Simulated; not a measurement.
**Formation energy and levels of the complex B_C-B_C in C (Fd-3m)**

Aim: at which Fermi levels does B_C-B_C in C (Fd-3m) change its charge? The model is a cell of 216 host atoms with 2 B put on sites of the host.

Calculated with an electronic-structure code; place-levels on LDA runs: charge-transition levels and formation energies with image-charge correction and potential alignment at the atomic sites.

Experimental background.

For C, diamond (bulk crystal), “Enhanced Electron Emission Performance and Air‐Surface Stability in ScO‐Terminated Diamond for Thermionic Energy Converters” (2024, pmc:11600692) quotes earlier work: band gap (experimental band gap used as input) 5.47 eV [Literature experimental gap used as input, no source or temperature given; indirect gap …].

### 1. The structure

The cell holds 216 atoms: 214 C and 2 B. Its edges and angles: a = 10.595 Å, b = 10.595 Å, c = 10.595 Å, α = 90.0°, β = 90.0°, γ = 90.0°. It derives from C (space group Fd-3m). Nearest the centre at fractional (0.375, 0.375, 0.375): B105 at 0.76 Å, B109 at 0.76 Å, C16 at 1.92 Å, C107 at 1.92 Å, C106 at 1.92 Å, C31 at 1.92 Å, C78 at 1.92 Å, C108 at 1.92 Å.

Known beforehand: the electronic dielectric constant, 5.87, and the static one, 5.87, from a response run on this crystal (DFPT, PBEsol) at that run's own cell.

The cell's shortest repeat is 10.6 Å.

### 2. Charge states

Levels follow from differences of total energies between charge states, each relaxed by itself.

Each atom starts 0.05 Å or so off its site in a random direction: a symmetric start keeps its symmetry, and would miss off-centre moves and Jahn–Teller distortions. Forces are taken at the zone centre alone. The cell holds 1 electron more than the neutral one, with a uniform background that keeps it neutral on the whole. The electron count is odd, so at least one spin is unpaired; this run locks the moment at 1 μB.

The sampling was tested on the host first: at the k-points planned (1x1x1 Gamma-centred) its energy lies 0.009 eV an atom from the dense-mesh value, under the bound of 0.02 eV set for this test; that bounds the host's error, not the defect's.

One state's input; the others differ in charge, spin, start and seed, and in occupations where the table says so.

Input file qm1_M1.relax_smeared/input.yaml:

```yaml
crystal:
  lattice:
    - [3.53172939, 0.0, 0.0]
    - [0.0, 3.53172939, 0.0]
    - [0.0, 0.0, 3.53172939]
  atoms:
    - { symbol: C, position: [0.0, 0.0, 0.0] }
    - { symbol: C, position: [0.0, 0.5, 0.5] }
    - { symbol: C, position: [0.5, 0.0, 0.5] }
    - { symbol: C, position: [0.5, 0.5, 0.0] }
    - { symbol: C, position: [0.25, 0.25, 0.25] }
    - { symbol: C, position: [0.25, 0.75, 0.75] }
    - { symbol: C, position: [0.75, 0.25, 0.75] }
    - { symbol: C, position: [0.75, 0.75, 0.25] }
  supercell: [3, 3, 3]
  defects:
    - { substitution: { at: 108, symbol: B } }
    - { substitution: { at: 104, symbol: B } }
total_charge: -1
basis:
  ecutwfc: 420
  xc_grid: 2
hamiltonian:
  xc: lda
kpoints:
  mp_grid: { grid: [1, 1, 1] }
magnetization:
  spin_polarized: true
  initial_magnetization: 1
  spin_locking: { lock_magnetization: hard }
scf:
  occupations: { method: fermi_dirac, width: 0.01 }
  max_iter: 80
output:
  forces: true
  charged_corrections:
    epsilon: 5.87
    static_epsilon: 5.87
    defect_position: [0.375, 0.375, 0.375]
relax:
  f_tol: 0.01
  max_steps: 80
  random_displacement: { amplitude: 0.05, seed: 8510 }
checkpoint:
  write: "../qm1_M1.relax_smeared.run"
  compress: false
  write_wavefunctions: true
  write_every: 100000
```

On the command line:

```bash
dft run input.yaml --threads 4 --pin off --max-ram 14131MiB --backend cpu --events-out ev --progress --plain --runs-dir out
```

The run of this state that the levels use, under LDA:

Input file qm1_M1.point/input.yaml:

```yaml
crystal:
  checkpoint: "../qm1_M1.relax_smeared.run"
  host: checkpoint
total_charge: -1
basis:
  ecutwfc: 420
  xc_grid: 2
hamiltonian:
  xc: lda
kpoints:
  mp_grid: { grid: [1, 1, 1] }
magnetization:
  spin_polarized: true
  initial_magnetization: 1
  spin_locking: { lock_magnetization: hard }
scf:
  occupations: { method: fermi_dirac, width: 0.01 }
  max_iter: 80
output:
  forces: true
  eigenvalues: true
  charged_corrections:
    epsilon: 5.87
    static_epsilon: 5.87
    defect_position: [0.375, 0.375, 0.375]
  eigenstates: { localisation: true }
  populations: true
  efg: {}
checkpoint:
  write: "../qm1_M1.point.run"
  compress: false
  write_wavefunctions: false
  write_every: 100000
```

Relaxations under LDA at the zone centre alone; times on 4 threads of Arm Neoverse V1, shared host:

| charge | moment (μB) | occupations | outcome | steps | largest displacement against the far atoms (Å) | time |
| --- | --- | --- | --- | --- | --- | --- |
| 0 | 0 | fermi-dirac | converged | 7 | 0.17 | 2.7 min |
| −1 | 1 | fermi-dirac | converged | 6 | 0.10 | 4.2 min |
| 0 | 2 | fermi-dirac | converged | 14 | 0.09 | 9.4 min |

Single points under LDA at the zone centre alone; times on 4 threads of Arm Neoverse V1, shared host:

| charge | moment (μB) | occupations | outcome | time |
| --- | --- | --- | --- | --- |
| 0 | 0 | fermi-dirac | converged | 44 s |
| −1 | 1 | fermi-dirac | converged | 1.7 min |
| 0 | 2 | fermi-dirac | converged | 95 s |

Distances (Å) from the ideal centre to the nearest atoms after relaxation with LDA:

| charge | moment (μB) | 1. | 2. | 3. | 4. | 5. | 6. |
| --- | --- | --- | --- | --- | --- | --- | --- |
| −1 | 1 | B 0.86 | B 0.86 | C 1.96 | C 1.96 | C 1.96 | C 1.96 |
| 0 | 0 | B 0.93 | B 0.94 | C 1.95 | C 1.95 | C 1.95 | C 1.96 |
| 0 | 2 | B 0.86 | B 0.86 | C 1.96 | C 1.96 | C 1.96 | C 1.97 |

### 3. place-levels, LDA

A charged cell interacts with its images and the background, and its potential has another zero than the host's. place-levels removes the first by a point-charge model, screened by the static dielectric constant since the ions have relaxed around the charge, and the second by comparing potentials at atoms far from the defect.

The host is a run of the defect-free crystal in the same cutoffs, grids and k-points, so that basis and sampling errors cancel in part in the differences. The host is run in a cell of 8 atoms on a matching mesh. Its band edges are searched through the zone by a band path, so the gap is smaller than, or equal to, that on the mesh. Chemical potentials are energies per atom of C (diamond) and B (alpha-rhombohedral (B12)), run with the same functional and cutoff. Carbon is taken as diamond, which semilocal functionals can put about 0.1 eV an atom over graphite.

Input file levels.point.yaml:

```yaml
host:
  run: host.point.run
states: [q0.point.run, qm1_M1.point.run, q0_M2.point.run]
geometry_from:
  q0.point.run: q0.relax_smeared.run
  qm1_M1.point.run: qm1_M1.relax_smeared.run
  q0_M2.point.run: q0_M2.relax_smeared.run
chemical_potentials:
  C:
    energy: -242.992617
    dataset: <sha256 of the dataset>
  B:
    energy: -149.773834
    dataset: "<sha256 of the dataset>"
epsilon: 5.87
static_epsilon: 5.87
vertical:
  - { from: qm1_M1.point.run, to: qm1_M1.point_neutral.run }
```

On the command line:

```bash
dft place-levels levels.point.yaml -- --threads 4 --pin off --max-ram 14131MiB
```

Numbers of over 12 decimals in the logs are rounded to 6 here.

The log of the run:

```text
[... repeated set-up lines and file paths are left out, and long positions are rounded to six places ...]
(0/-1) 1.126 eV above the valence edge, 3.041 eV under the conduction edge
formation energy of charge 0: +2.033 eV with the Fermi level at the valence edge
formation energy of charge -1: +3.158 eV with the Fermi level at the valence edge
vertical -1 to 0: no energy, since no alignment is typed
  the change from vertical[0].from (qm1_M1.point.run) to vertical[0].to (qm1_M1.point_neutral.run): by its spins about the atoms it stands at 0.375 0.375 0.375, with an rms radius of about 2.9 Å (1.7 1.7 1.7 Å across the planes of the cell's vectors); [...]
  edges by lda, gap 4.167 eV; the host is sampled to repeats of 10.60 Å
  the defect's cells are sampled to repeats of 10.60 Å, like sampling
  charge 0: +0.000 eV for its dipole among its images, +0.000 omitted
  charge -1: -52281.3616 eV with its correction of +0.340 eV, at epsilon 5.87, aligned at sites: -0.0114 eV, mean over 100 atomic sites at or beyond 5.30 Å from the defect at [0.3750, 0.3750, 0.3750], with +0.000000 for the charge's moments and without [...]
  charge 0: states[2] (q0_M2.point.run) stands 0.647 eV higher, with a moment of 2.00 μB against 0.00
  states[2] (q0_M2.point.run): levels filled in part (TS 0.001 eV): its energy is of no whole electron's
  of states[0] (q0.point.run): its only k-point is the zone centre, where a defect's energies can be off by tenths of an eV or more: see "From the zone centre to a mesh" in the quickstart
  of states[1] (qm1_M1.point.run): its only k-point is the zone centre, where a defect's energies can be off by tenths of an eV or more: see "From the zone centre to a mesh" in the quickstart
  of states[2] (q0_M2.point.run): its only k-point is the zone centre, where a defect's energies can be off by tenths of an eV or more: see "From the zone centre to a mesh" in the quickstart; [...]
  of vertical[0].from (qm1_M1.point.run): its only k-point is the zone centre, where a defect's energies can be off by tenths of an eV or more: see "From the zone centre to a mesh" in the quickstart
  of vertical[0].to (qm1_M1.point_neutral.run): its only k-point is the zone centre, where a defect's energies can be off by tenths of an eV or more: see "From the zone centre to a mesh" in the quickstart
```

Wall time 0.7 s (4 threads of Arm Neoverse V1, shared host).

Levels between the charges placed, in eV above the valence top:

|  | gap (eV) | (0/−1) |
| --- | --- | --- |
| LDA | 4.17 | 1.13 |

Corrections by state:

| charge | moment (μB) | image terms and alignment (eV) | band filling (eV) | ε used | over the lowest of its charge, as the program ranks them, band filling apart (eV) |
| --- | --- | --- | --- | --- | --- |
| 0 | 0.0 | 0.000 | - | - | 0.000 |
| −1 | 1.0 | 0.340 | - | 5.87 | 0.000 |
| 0 | 2.0 | 0.000 | - | - | 0.647 |

The charged structures listed were also run neutral, and place-levels reads from each pair, by the potential or the spins, how wide the charge is by which they differ; that can be the carrier of either run.

| charge | rms radius (Å) | spread where it is widest against the cell (Å) | wide from (Å) | reading |
| --- | --- | --- | --- | --- |
| −1 | 2.9 | 1.70 | 1.84 | narrow |

The neutral runs of these pairs need not share the spin of the lowest neutral state, and very wide values only mean spread over the cell.

From the program's caveats on the states, each cut to its opening words:

- charge 0, −1 (1 μB), 0 (2 μB): its only k-point is the zone centre, where a defect's energies can be off by tenths of an eV or more
- charge 0 (2 μB): its moments are held at its close (magnetization.spin_locking), by a field of 0.219 eV a Bohr magneton, and its energy and levels are of the state that this [...]

Chemical potentials of the elements' reference phases, run alike. Formation energies (elemental references), with the Fermi level at the valence top and at the conduction bottom (gap 4.17 eV):

| charge | at valence top (eV) | at conduction bottom (eV) | correction included (eV) |
| --- | --- | --- | --- |
| 0 | 2.03 | 2.03 | 0.00 |
| −1 | 3.16 | -1.01 | 0.34 |

Fermi level (eV), lowest formation energy (eV) and a bar from the least value:
```
     0.00       2.03 ##############################
     0.38       2.03 ##############################
     0.76       2.03 ##############################
     1.14       2.02 ##############################
     1.51       1.64 ##########################
     1.89       1.27 ######################
     2.27       0.88 ###################
     2.65       0.51 ###############
     3.03       0.13 ###########
     3.41      -0.25 #######
     3.79      -0.63 ####
     4.17      -1.01
```

### 4. Outcome

| Property | Result |
| --- | --- |
| gap of the host | 4.17 eV (LDA) |
| level (0/minus 1) | 1.13 eV above the valence top |
| lowest of the charges placed, just above the valence top (0.02 eV) | 0 |
| lowest of the charges placed, just below the conduction bottom (0.02 eV) | −1 |
| lowest formation energy at mid-gap of the charges run, elemental references | 1.07 eV |

What this shows: Of the charges placed (−1 and 0), the lowest changes at 1.13 eV (0/−1) above the valence top, in a gap of 4.17 eV. Charges above 0 and below −1 were not placed, so these runs say nothing of levels that involve them. States placed: 0 at 0 μB and 2 μB; −1 at 1 μB. Other spin states or structures, where not listed, weren't placed. B is taken at its element; compounds, which aren't counted here, bound the chemical potentials and would shift these formation energies. Limits: LDA makes the gap too small and tends to spread out bound carriers.

Comparison with the measured values:

```
                             quantity  measured              LDA
band gap (least gap of the host) (eV)      5.47  4.17 (-1.30 eV)
```

Measured values from pmc:11600692 (2024).

How well it matches: The band gap is off by -1.30 eV: a clear miss. Local and semilocal functionals usually give gaps below the measured ones. Zero-point and thermal motion shift the measured gap.

[Logs are printed without paths, hosts, clocks, repeated set-up lines and the standing remarks that a program may print on its own settings, such as how far it seeks lower states.]

[Hosts, paths, dates, database ids (printed as entryN), source tags and the programs' standing remarks are cut or masked in the printed files.]

[Where a table of states has a column of steps, it counts the stored structures, which are thinned; the runs took as many ionic steps or more.]

[A defect's name tells the site on which it was built; relaxed atoms can leave that site.]

[For some hosts the program warned that the k-mesh of the response run may be too coarse for force constants and the static dielectric constant; such warnings are not shown here.]
